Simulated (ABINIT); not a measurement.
# BAs (F-43m): G0W0 with and without spin-orbit coupling, part 2 of 2

Is the spin-orbit change of the gap of BAs (F-43m) the same in DFT and in GW?

ABINIT 10.8.3; PBE and many-body steps on it, plane waves. Known limits of the many-body steps: not at the basis limit; screening head approximate; no spin-orbit coupling in some runs; coarse k mesh.

So far. Step 4 (Scalar-relativistic): The gap on the mesh goes from 1.45 eV to 1.88 eV, a correction of +0.43 eV. Step 5 (Empty states on the mesh, 4×4×4 mesh, 160 bands): On this mesh the gap is 1.385 eV.

### 7. With spin-orbit coupling

This step: G0W0 on PBE with spin-orbit coupling, plane waves, norm-conserving pseudopotentials.

Input file run.abi:

```
acell 3*1.0 Angstrom
rprim 
  -0.000000000000 2.388500000000 2.388500000000
  2.388500000000 -0.000000000000 2.388500000000
  2.388500000000 2.388500000000 -0.000000000000
ntypat 2
znucl 5 33
natom 2
typat 1 2
xred 
  0.000000000000 0.000000000000 0.000000000000
  0.250000000000 0.250000000000 0.250000000000
pp_dirpath "pseudos"
pseudos "B.upf, As.upf"
ecut 44
nspinor 2
ngkpt 4 4 4
nshiftk 1
shiftk 0 0 0
kptopt 1
chksymbreak 0
istwfk *1
occopt 1
irdwfk 1
optdriver 4
nband 146
gwcalctyp 0
ecutsigx 44
symsigma 0
nkptgw 3
kptgw 
  0.0000000000 0.0000000000 0.0000000000
  0.5000000000 0.5000000000 0.0000000000
  0.5000000000 0.0000000000 0.0000000000
bdgw 
  23 32
  23 30
  23 30
ecuteps 6.7
irdscr 1
ppmodel 1
indata_prefix "in"
outdata_prefix "out"
tmpdata_prefix "tmp"
```

Command:

```bash
> OMP_NUM_THREADS=1 mpirun -n 4 abinit run.abi > log
```

Numbers of over 12 decimals in the logs are rounded to 6 here.

The program printed:

```text
.Version 10.8.3 of ABINIT. v10.8.2 released Aug 2026.

 Symmetries : space group F-4 3 m (#216); Bravais cF (face-center cubic)
[... echo of the input left out ...]
== DATASET  1 ==================================================================
-   mpi_nproc: 4, omp_nthreads: 1 (-1 if OMP is not activated)

--- !DatasetInfo
iteration_state: {dtset: 1, }
dimensions: {natom: 2, nkpt: 8, mband: 146, nsppol: 1, nspinor: 2, nspden: 1, mpw: 2637, }
cutoff_energies: {ecut:  44.0, pawecutdg:  -1.0, }
electrons: {nelect:   2.60000000E+01, charge:   0.00000000E+00, occopt:   1.00000000E+00, tsmear:   1.00000000E-02, }

 SIGMA: Calculation of the GW corrections

 Based on a program developped by R.W. Godby, V. Olevano, G. Onida, and L. Reining.
 Incorporated in ABINIT by V. Olevano, G.-M. Rignanese, and M. Torrent.
.Using double precision arithmetic ; gwpc =  8

[... cell and pseudopotentials left out ...]
--------------------------------------------------------------------------------

 ==== K-mesh for the wavefunctions ====
 Number of points in the irreducible wedge :     8
[... list of points left out ...]
 Together with 24 symmetry operations and time-reversal symmetry
 yields    64 points in the full Brillouin Zone.

 ==== Q-mesh for screening function ====
 Number of points in the irreducible wedge :     8
[... list of points left out ...]
 Together with 24 symmetry operations and time-reversal symmetry
 yields    64 points in the full Brillouin Zone.

 vcoul_init : cutoff-mode = AUXILIARY_FUNCTION
 q-points for optical limit:   1
     1)      0.000010    0.000020    0.000030
 setmesh: FFT mesh size selected  =    40x   40x   40
          total number of points  =        64000

 Number of electrons calculated from density =   26.0000; Expected =   26.0000
[...]
number of plane-waves for wavefunctions          2637
 number of bands                                   146
 number of q-points in IBZ                           8
 number of frequencies                               2
 number of real frequencies                          1
 number of imag frequencies                          1

 matrix elements of self-energy operator (all in [eV])

 Perturbative Calculation

--- !SelfEnergy_ee
iteration_state: {dtset: 1, }
kpoint     : [   0.000,    0.000,    0.000, ]
spin       : 1
KS_gap     :    3.082
QP_gap     :    3.890
Delta_QP_KS:    0.808
data: !SigmaeeData |
     Band     E0 <VxcDFT>   SigX SigC(E0)      Z dSigC/dE  Sig(E)    E-E0       E
       23   8.071 -14.152 -15.686   1.098   0.811  -0.233 -14.505  -0.353   7.718
       24   8.071 -14.152 -15.686   1.099   0.811  -0.233 -14.505  -0.353   7.718
       25   8.071 -14.152 -15.686   1.098   0.811  -0.233 -14.506  -0.353   7.718
[...]
--- !SelfEnergy_ee
iteration_state: {dtset: 1, }
kpoint     : [   0.500,    0.500,    0.000, ]
spin       : 1
KS_gap     :    5.461
QP_gap     :    6.164
Delta_QP_KS:    0.703
data: !SigmaeeData |
     Band     E0 <VxcDFT>   SigX SigC(E0)      Z dSigC/dE  Sig(E)    E-E0       E
[...]
--- !SelfEnergy_ee
iteration_state: {dtset: 1, }
kpoint     : [   0.500,    0.000,    0.000, ]
spin       : 1
KS_gap     :    4.450
QP_gap     :    5.186
Delta_QP_KS:    0.736
data: !SigmaeeData |
     Band     E0 <VxcDFT>   SigX SigC(E0)      Z dSigC/dE  Sig(E)    E-E0       E
[...]
29  12.768 -12.427  -7.093  -4.785   0.813  -0.230 -11.981   0.446  13.215
       30  12.768 -12.427  -7.094  -4.785   0.813  -0.230 -11.981   0.446  13.215

== END DATASET(S) ==============================================================
================================================================================

 -outvars: echo values of variables after computation  --------
           etotal      0.0000000000E+00
            nband         146
             nkpt           8
          spgroup         216
 [... the other variables as echoed above ...]

 Calculation completed.
```

Wall time 4 min (4 MPI ranks of Arm Neoverse V1, shared host); peak memory 1.2 GiB.

This step gave:

```
G0W0 gap on the points computed              : 1.815 eV
starting gap on the mesh                     : 1.385 eV
k of the valence top                         : 0, 0, 0
k of the conduction bottom                   : 0.5, 0.5, 0
Z at the valence top                         : 0.811
Z at the conduction bottom                   : 0.821
least direct G0W0 gap on the computed points : 3.890 eV
```

Against G0W0 in ABINIT (4×4×4 mesh, 73 bands, screening to 182.3 eV, Godby-Needs plasmon pole), the gap moves by −0.065 eV.

### 8. Side by side

Times are wall times on 4 MPI ranks of Arm Neoverse V1, shared host, good to a factor of about two. A run's time includes the screening step that it read.

```csv
run,mesh,bands,screening cutoff (eV),DFT gap (eV),gap on the mesh (eV),direct (eV),ε∞ used,time
scalar-relativistic,4×4×4,73,182.3,1.453,1.880,4.078,17.13,23 s
with spin-orbit coupling,4×4×4,146,182.3,1.385,1.815,3.890,17.15,6 min
```

### 9. Results

| Item | Value |
| --- | --- |
| scalar-relativistic | 1.880 eV |
| with spin-orbit coupling | 1.815 eV |
| known limits | not at the basis limit; screening head approximate; no spin-orbit coupling in some runs; coarse k mesh |

What this shows: With spin-orbit coupling: −0.065 eV against scalar-relativistic, −0.068 eV of it in the start. Against experiment, by with spin-orbit coupling: the gap of 1.81 eV lies −0.21 eV from the measured 2.02 eV (indirect, 300 K, 2019); the direct gap of 3.89 eV lies −0.23 eV from the measured 4.12 eV (direct, 300 K, 2019); the gap of 1.81 eV lies −0.01 eV from the measured 1.82 eV (indirect, 300 K, 2019). An exciton line or allowed optical edge lies below the quasiparticle gap by the binding energy; a forbidden edge can push the onset above it. These are gaps on the mesh, at modest bands and cutoff. The calculation has static nuclei and no excitons; a measured gap holds zero-point and thermal motion, which mostly lowers it. Bands and cutoff are finite, so the gap is not at the basis limit. The miss can reach some tenths of an eV and take either sign; the mesh is an error of its own. In the G0W0 runs levels were corrected at 3 k points alone, so a gap called «on the mesh» is the least over those, and an edge elsewhere would be missed. A denser mesh or path gives a starting gap of 1.21 eV: the GW mesh misses a band edge, so its gaps are not the fundamental one. The 4×4×4 mesh is coarse for this cell, which bears on the long-range parts of exchange and screening. The long-wavelength limit of the screening leaves out the non-local commutator, which shifts ε∞.

[Paths, hosts, dates, memory and timing lines, banners, echoed tables and standing remarks are left out of the program output.]

[Logs are printed without paths, hosts, clocks, repeated set-up lines and the standing remarks that a program may print on its own settings, such as how far it seeks lower states.]

[Runs of the session that timed out or met a known fault of the program may be left out.]

[Hosts, paths, dates, database ids (printed as entryN), source tags and the programs' standing remarks are cut or masked in the printed files.]

[G0W0 gaps are taken among the corrected bands and points alone; a level outside them can change the order at an edge.]

[Where the unnamed code stands beside ABINIT at settings called matched, ABINIT's density can come from a denser mesh and the files from another edition; pairs whose starting gaps differed by over 0.03 eV were left out, so agreement reads better than it is.]
